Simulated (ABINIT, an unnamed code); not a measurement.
Two runs on Li2HN (R3m).

```xyz
4
Lattice="1.8016 1.0401 3.0323 -1.8016 1.0401 3.0323 0.0000 -2.0803 3.0323" Properties=species:S:1:pos:R:3 pbc="T T T"
Li    0.0000    0.0000    2.5673
Li    0.0000    0.0000    6.7977
H     0.0000    0.0000    0.8052
N     0.0000    0.0000    8.8698
```

The cell and positions are those that the Materials Project relaxed with its own functionals (PBE, PBE+U or r2SCAN), kept fixed.

The first (ABINIT, G0W0 on PBEsol, norm-conserving files, 4×4×4 mesh, 37 bands, screening to 114.3 eV, Godby-Needs plasmon pole) moved the gap on the mesh from 2.41 eV to 3.94 eV.

**Question.** What gap does the second give (ABINIT, one-shot COHSEX on PBEsol, norm-conserving files, 4×4×4 mesh, 37 bands, screening to 114.3 eV, static)?

5.46 eV, that is +1.53 eV from the first. The static limit lacks the factor Z and usually overshoots.

In the one-shot COHSEX run levels were corrected at 1 k point alone, so a gap called «on the mesh» is the least over those, and an edge elsewhere would be missed.

The 4×4×4 mesh is coarse for this cell, which bears on the long-range parts of exchange and screening.

Wall times in the study that this comes from, which may hold more runs than are used here (ABINIT, PBEsol, Li2HN, 4 atoms, cutoff 36 Ha), all on 1 thread of Arm Neoverse V1, shared host:

| run | k-mesh | bands | screening cutoff | frequencies | wall time |
| --- | --- | --- | --- | --- | --- |
| SCF | 8×8×8 | – | – | – | 74 s |
| states at fixed density | 4×4×4 | 91 | – | – | 65 s |
| screening | 4×4×4 | 37 | 4.2 Ha | plasmon pole | 21 s |
| G0W0 self-energy | 4×4×4 | 37 | 4.2 Ha | plasmon pole | 3.4 s |
| one-shot COHSEX self-energy | 4×4×4 | 37 | 4.2 Ha | – | 2.3 s |

Each time is that of one step. Some steps read the files of earlier runs, which need not all be listed here.

[Paths, hosts, dates, memory and timing lines, banners, echoed tables and standing remarks are left out of the program output.]

[Logs are printed without paths, hosts, clocks, repeated set-up lines and the standing remarks that a program may print on its own settings, such as how far it seeks lower states.]

[Runs of the session that timed out or met a known fault of the program may be left out.]

[Hosts, paths, dates, database ids (printed as entryN), source tags and the programs' standing remarks are cut or masked in the printed files.]

[G0W0 gaps are taken among the corrected bands and points alone; a level outside them can change the order at an edge.]

[Where the unnamed code stands beside ABINIT at settings called matched, ABINIT's density can come from a denser mesh and the files from another edition; pairs whose starting gaps differed by over 0.03 eV were left out, so agreement reads better than it is.]
